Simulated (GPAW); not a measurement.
## LiF (Griceite): convergence and level of theory in optics

Aim: to see which settings the spectrum of LiF (Griceite) depends on, and what each costs.

Method: DFT, LDA, plane-wave PAW (GPAW data sets), scalar-relativistic, RPA, optical limit, in GPAW 26.7.0.

### 1. The starting structure

It takes space group Fm-3m (No. 225, cubic). The conventional cell has a = 4.028 Å, b = 4.028 Å, c = 4.028 Å, α = 90.00°, β = 90.00°, γ = 90.00°. Nearest to F lie 6 Li at 2.01 Å. Nearest to Li lie 6 F at 2.01 Å. Farther neighbours and most contacts between anions are not listed.

### 2. Ground state

The self-consistent density comes first; it also tells whether there is a gap, which decides the occupations and the need for a Drude term.

This step: DFT, LDA, plane-wave PAW (GPAW data sets), scalar-relativistic, ground state (GPAW 26.7.0).

File gs.py:

```python
from ase import Atoms
from ase.dft.bandgap import bandgap
from gpaw import GPAW, PW, FermiDirac

atoms = Atoms(['F', 'Li'],
              cell=[[0.000000000000, 2.014000000000, 2.014000000000],
                    [2.014000000000, 0.000000000000, 2.014000000000],
                    [2.014000000000, 2.014000000000, 0.000000000000]],
              scaled_positions=[[0.500000000000, 0.500000000000, 0.500000000000],
                                [0.000000000000, 0.000000000000, 0.000000000000]],
              pbc=[True, True, True])
atoms.calc = GPAW(mode=PW(450), xc='LDA', kpts={'size': (10, 10, 10), 'gamma': True},
                  occupations=FermiDirac(0.05), maxiter=150, txt='gs.txt')
print('energy (eV)', atoms.get_potential_energy())
print('Fermi level (eV)', atoms.calc.get_fermi_level())
print('valence electrons', atoms.calc.get_number_of_electrons())
print('gap (eV)', bandgap(atoms.calc, output=None)[0])
print('direct gap (eV)', bandgap(atoms.calc, direct=True, output=None)[0])
atoms.calc.write('gs.gpw')
```

Run with:

```sh
> OMP_NUM_THREADS=1 python gs.py
```

Numbers of over 12 decimals in the logs are rounded to 6 here.

The program printed:

```text
__  _  _
 | _ |_)|_||  |
 |__||  | ||/\| - 26.7.0

Versions:
  Python: 3.12.14
  ASE:    3.29.0
  Numpy:  2.5.5
  Scipy:  1.18.1
  Libxc:  7.0.0

Input parameters:
  mode=PW(ecut=450.000000),
  kpts=MonkhorstPack(size=(10, 10, 10), gamma=True),
  maxiter=150,
  occupations=Occupations(name='fermi-dirac', width=0.05, fixmagmom=False),
  xc=XC(name='LDA')

Diagonalizing LCAO Hamiltonian
Converting LCAO to pw mode

[...]
|          6 |        22.550 |     0.000 |
|          7 |        22.550 |     0.000 |

Gap: 8.781 eV
Transition (v -> c):
  (s=0, k=3, n=3, [0.20, 0.10, 0.10]) -> (s=0, k=0, n=4, [0.00, 0.00, 0.00])
Direct/indirect transitions are different
Direct gap: 8.782 eV
Transition at: (s=0, k=0, n=3, [0.00, 0.00, 0.00])

--- standard output ---
energy (eV) -9.969305
Fermi level (eV) 2.710945
valence electrons 8.0
gap (eV) 8.780955
direct gap (eV) 8.781956
[key lines of the parts left out:]
Converged in 8 steps
Free energy:      -9.969305
dipole moment: (-2.320192, -2.320192, -2.320192)  # |e|*Ang
```

Wall time 3.9 s (1 thread of Arm Neoverse V1, shared host); peak memory 0.12 GiB.

Numbers from this step:

- energy: -9.969 eV
- Fermi energy: 2.711 eV
- gap on the k-mesh: 8.781 eV
- direct gap on the mesh: 8.782 eV
- electrons: 8

There is a gap, 8.78 eV on this mesh (points off the mesh can give less), so no carriers' term is needed.

### 3. Bands for the response

The response needs many more empty bands than the density does.

This step: DFT, LDA, plane-wave PAW (GPAW data sets), scalar-relativistic, bands at fixed density (GPAW 26.7.0).

File nscf.py:

```python
from ase.dft.bandgap import bandgap
from gpaw import GPAW, FermiDirac

calc = GPAW('gs.gpw').fixed_density(kpts={'size': (16, 16, 16), 'gamma': True}, nbands=22, convergence={'bands': 16},
                                    occupations=FermiDirac(0.001), txt='nscf.txt')
print('gap (eV)', bandgap(calc, output=None)[0])
print('direct gap (eV)', bandgap(calc, direct=True, output=None)[0])
print('top band over the Fermi level (eV)', min(calc.get_eigenvalues(kpt=k)[15] for k in range(len(calc.get_ibz_k_points()))) - calc.get_fermi_level())
calc.write('full.gpw', mode='all')
```

Run with:

```sh
> OMP_NUM_THREADS=1 python nscf.py
```

The program printed:

```text
Diagonalizing LCAO Hamiltonian
Converting LCAO to pw mode
convergence criteria:
- Maximum integral of absolute [eigenst]ate change: 4e-08 eV^2 / valence electron
maximum number of iterations: 150

SCF iterations
|iter     |      energy | eigst |  dens |
|iter:   1||             | +3.01 |       |
|iter:   2||             | +1.10 |       |
|iter:   3||             | -1.40 |       |
|iter:   4||             | -3.22 |       |
|iter:   5||             | -5.21 |       |
|iter:   6||             | -6.84 |       |
|iter:   7||             | -7.93c|       |
SCF steps: 7
  __  _  _
 | _ |_)|_||  |
 |__||  | ||/\| - 26.7.0

Versions:
  Python: 3.12.14
  ASE:    3.29.0
  Numpy:  2.5.5
  Scipy:  1.18.1
  Libxc:  7.0.0

Input parameters:
  mode=PW(ecut=450.000000),
  convergence={'bands': 16},
  gpts=array([14, 14, 14]),
  kpts=MonkhorstPack(size=(16, 16, 16), gamma=True),
  maxiter=150,
  nbands=22,
  occupations=Occupations(name='fermi-dirac', width=0.001, fixmagmom=False),
  parallel={},
  xc=XC(name='LDA')

--- standard output ---
gap (eV) 8.775926
direct gap (eV) 8.781956
top band over the Fermi level (eV) 38.226450
```

Run time: 16 s. Hardware: 1 thread; peak memory 0.15 GiB.

Read-outs, printed or worked out from the files:

```
gap on the k-mesh : 8.776 eV
```

### 4. Dielectric function, RPA

Local fields let the induced charge screen the field inside the cell, which as a rule lowers ε, most along directions where the density is uneven.

This step: DFT, LDA, plane-wave PAW (GPAW data sets), scalar-relativistic, RPA, optical limit (GPAW 26.7.0).

File df.py:

```python
from gpaw.response.df import DielectricFunction

df = DielectricFunction('full.gpw', frequencies={'type': 'nonlinear', 'domega0': 0.03, 'omega2': 8},
                        ecut=80,
                        eta=0.1,
                        nbands=16,
                        txt='df.txt')
for direction in ['x']:
    df.get_dielectric_function(xc='RPA', direction=direction, filename=f'df_{direction}.csv')
```

Run with:

```sh
> OMP_NUM_THREADS=1 python df.py
```

The program printed:

```text
Using integrator: PointIntegrator
NonLinearFrequencyDescriptor(from 0.000 to 69.634 eV, 505 points)
Nonperiodic BCs:  [False False False]
Using integrator: PointIntegrator
NonLinearFrequencyDescriptor(from 0.000 to 69.634 eV, 505 points)
Nonperiodic BCs:  [False False False]

Calculating chi0 body with:
    Ground state adapter containing:
    Number of spins: 1
    Number of kpoints: 4096
    Number of irreducible kpoints: 145
    Number of completely occupied states: 4
    Number of partially occupied states: 4

    Linear response parametrization:
    q_c: [0.0, 0.0, 0.0]
[...]
Calculating chi0 optical extensions with:
    Ground state adapter containing:
    Number of spins: 1
    Number of kpoints: 4096
    Number of irreducible kpoints: 145
    Number of completely occupied states: 4
    Number of partially occupied states: 4

    Linear response parametrization:
    Number of frequency points: 505
    Planewave cutoff: 80.0
    Number of bands: 16
    Number of planewaves: 27
    Broadening (eta): 0.1
Integrating chi0 head and wings.

Symmetries of q_c:
    Direct symmetries (Uq -> q): 48
    Indirect symmetries (TUq -> q): 0
In total 48 allowed symmetries.

145 groups of equivalent kpoints. 96.4599609375% reduction.

Integral kind: spectral function wings
```

It took 4.1 s on 1 thread; peak memory 0.18 GiB.

Numbers from this step:

* electronic dielectric constant ε∞, mean over x, y and z (by symmetry where fewer were run): 1.986
* main peak of Im epsilon, first axis: 21.44 eV

The Im ε, E ∥ x has structure finer than the step of the table below, so its rows give means over 1 eV, whole bins alone (the curve runs from 0 to 25.0 eV). Peaks (eV: height): 10.8: 2.77, 16.7: 2.18, 19.3: 2.25, 21.5: 3.79.

Values under the direct gap are tails of Lorentzian lines. Im ε, E ∥ x against photon energy; means over each step:

photon energy (eV), Im ε, E ∥ x and a bar:
```
        1       0.00 
        2       0.00 
        3       0.00 
        4       0.00 
        5       0.01 
        6       0.01 
        7       0.02 
        8       0.04 
        9       0.37 ####
       10       1.12 ##############
       11       2.40 #############################
       12       1.89 #######################
       13       1.34 ################
       14       0.85 ##########
       15       0.50 ######
       16       0.84 ##########
       17       1.63 ####################
       18       0.91 ###########
       19       1.78 #####################
       20       1.91 #######################
       21       2.49 ##############################
       22       1.46 ##################
       23       0.36 ####
       24       0.32 ####
```

### 5. Bootstrap kernel with scissors of 1 eV

A long-range kernel whose strength is iterated with ε.

This step: DFT, LDA, plane-wave PAW (GPAW data sets), scalar-relativistic, linear-response TDDFT with the bootstrap kernel, optical limit (GPAW 26.7.0).

Edit df.py of step 4 so:

```diff
@@ -6,4 +6,5 @@
                         nbands=16,
+                        eshift=1,
                         txt='df.txt')
 for direction in ['x']:
-    df.get_dielectric_function(xc='RPA', direction=direction, filename=f'df_{direction}.csv')
+    df.get_dielectric_function(xc='Bootstrap', direction=direction, filename=f'df_{direction}.csv')
```

Run with:

```sh
> OMP_NUM_THREADS=1 python df.py
```

The program printed:

```text
Using integrator: PointIntegrator
NonLinearFrequencyDescriptor(from 0.000 to 69.634 eV, 505 points)
Nonperiodic BCs:  [False False False]
Using integrator: PointIntegrator
NonLinearFrequencyDescriptor(from 0.000 to 69.634 eV, 505 points)
Nonperiodic BCs:  [False False False]

Calculating chi0 body with:
    Ground state adapter containing:
    Number of spins: 1
    Number of kpoints: 4096
    Number of irreducible kpoints: 145
    Number of completely occupied states: 4
    Number of partially occupied states: 4

    Linear response parametrization:
    q_c: [0.0, 0.0, 0.0]
[...]
Calculating chi0 optical extensions with:
    Ground state adapter containing:
    Number of spins: 1
    Number of kpoints: 4096
    Number of irreducible kpoints: 145
    Number of completely occupied states: 4
    Number of partially occupied states: 4

    Linear response parametrization:
    Number of frequency points: 505
    Planewave cutoff: 80.0
    Number of bands: 16
    Number of planewaves: 27
    Broadening (eta): 0.1
Integrating chi0 head and wings.

Symmetries of q_c:
    Direct symmetries (Uq -> q): 48
    Indirect symmetries (TUq -> q): 0
In total 48 allowed symmetries.

145 groups of equivalent kpoints. 96.4599609375% reduction.

Integral kind: spectral function wings
```

Elapsed: 4.1 s, on 1 thread; peak memory 0.18 GiB.

Numbers from this step:

```
electronic dielectric constant ε∞, mean over x, y and z (by symmetry where fewer were run) : 2.531
main peak of Im epsilon, first axis                                                        : 10.13 eV
```

The Im ε has structure finer than the step of the table below, so its rows give means over 1 eV, whole bins alone (the curve runs from 0 to 25.0 eV). Peaks (eV: height): base run 10.8: 2.77, 16.7: 2.18, 19.3: 2.25, 21.5: 3.79; bootstrap kernel with scissors of 1 eV 10.1: 9.18, 17.5: 3.30, 19.7: 2.69.

The runs together. The Im ε by photon energy; means over each step:

```csv
photon energy (eV),base run,bootstrap kernel with scissors of 1 eV
1,9.7e-4,0.00206
2,0.00202,0.00434
3,0.00327,0.00709
4,0.00486,0.0108
5,0.00711,0.0162
6,0.0107,0.0252
7,0.0175,0.0429
8,0.0376,0.0887
9,0.367,0.351
10,1.12,6.66
11,2.40,5.60
12,1.89,2.15
13,1.34,1.45
14,0.851,1.10
15,0.502,0.838
16,0.838,0.852
17,1.63,2.15
18,0.914,1.55
19,1.78,1.50
20,1.91,2.05
21,2.49,1.16
22,1.46,1.01
23,0.361,0.262
24,0.320,0.168
```

ε∞ goes from 1.99 to 2.53 and the main peak, at 21.4 eV before, now lies at 10.1 eV, at about the same cost with the bands' step included (this step alone took 4.1 s, against 4.1 s). Kernel and scissors change together here, so their effects are mixed.

### 6. Local-field cutoff, 130 eV

The size of the dielectric matrix is changed.

This step: DFT, LDA, plane-wave PAW (GPAW data sets), scalar-relativistic, RPA, optical limit (GPAW 26.7.0).

File df.py:

```python
from gpaw.response.df import DielectricFunction

df = DielectricFunction('full.gpw', frequencies={'type': 'nonlinear', 'domega0': 0.03, 'omega2': 8},
                        ecut=130,
                        eta=0.1,
                        nbands=16,
                        txt='df.txt')
for direction in ['x']:
    df.get_dielectric_function(xc='RPA', direction=direction, filename=f'df_{direction}.csv')
```

Run with:

```sh
> OMP_NUM_THREADS=1 python df.py
```

The program printed:

```text
Using integrator: PointIntegrator
NonLinearFrequencyDescriptor(from 0.000 to 69.634 eV, 505 points)
Nonperiodic BCs:  [False False False]
Using integrator: PointIntegrator
NonLinearFrequencyDescriptor(from 0.000 to 69.634 eV, 505 points)
Nonperiodic BCs:  [False False False]

Calculating chi0 body with:
    Ground state adapter containing:
    Number of spins: 1
    Number of kpoints: 4096
    Number of irreducible kpoints: 145
    Number of completely occupied states: 4
    Number of partially occupied states: 4

    Linear response parametrization:
    q_c: [0.0, 0.0, 0.0]
[...]
Calculating chi0 optical extensions with:
    Ground state adapter containing:
    Number of spins: 1
    Number of kpoints: 4096
    Number of irreducible kpoints: 145
    Number of completely occupied states: 4
    Number of partially occupied states: 4

    Linear response parametrization:
    Number of frequency points: 505
    Planewave cutoff: 130.0
    Number of bands: 16
    Number of planewaves: 59
    Broadening (eta): 0.1
Integrating chi0 head and wings.

Symmetries of q_c:
    Direct symmetries (Uq -> q): 48
    Indirect symmetries (TUq -> q): 0
In total 48 allowed symmetries.

145 groups of equivalent kpoints. 96.4599609375% reduction.

Integral kind: spectral function wings
```

Wall time 4.7 s (1 thread); peak memory 0.25 GiB.

This step gave:

| Quantity | Value |
| --- | --- |
| electronic dielectric constant ε∞, mean over x, y and z (by symmetry where fewer were run) | 1.976 |
| main peak of Im epsilon, first axis | 21.47 eV |

The Im ε has structure finer than the step of the table below, so its rows give means over 1 eV, whole bins alone (the curve runs from 0 to 25.0 eV). Peaks (eV: height): base run 10.8: 2.77, 16.7: 2.18, 19.3: 2.25, 21.5: 3.79; local-field cutoff, 130 eV 10.9: 2.52, 16.7: 2.17, 19.3: 2.25, 21.5: 3.87.

The runs together. The Im ε by photon energy; means over each step:

```csv
photon energy (eV),base run,"local-field cutoff, 130 eV"
1,9.7e-4,9.4e-4
2,0.00202,0.00195
3,0.00327,0.00315
4,0.00486,0.00467
5,0.00711,0.00680
6,0.0107,0.0101
7,0.0175,0.0164
8,0.0376,0.0344
9,0.367,0.316
10,1.12,0.961
11,2.40,2.24
12,1.89,1.95
13,1.34,1.44
14,0.851,0.928
15,0.502,0.532
16,0.838,0.840
17,1.63,1.64
18,0.914,0.920
19,1.78,1.78
20,1.91,1.89
21,2.49,2.44
22,1.46,1.54
23,0.361,0.359
24,0.320,0.316
```

ε∞ goes from 1.99 to 1.98 and the main peak hardly moves (21.44 to 21.47 eV), at about the same cost with the bands' step included (this step alone took 4.7 s, against 4.1 s).

[end of part 1 of 2]

[Machine, clock and banner lines and Python warnings are left out of the logs.]

[Logs are printed without paths, hosts, clocks, repeated set-up lines and the standing remarks that a program may print on its own settings, such as how far it seeks lower states.]

[Hosts, paths, dates, database ids (printed as entryN), source tags and the programs' standing remarks are cut or masked in the printed files.]
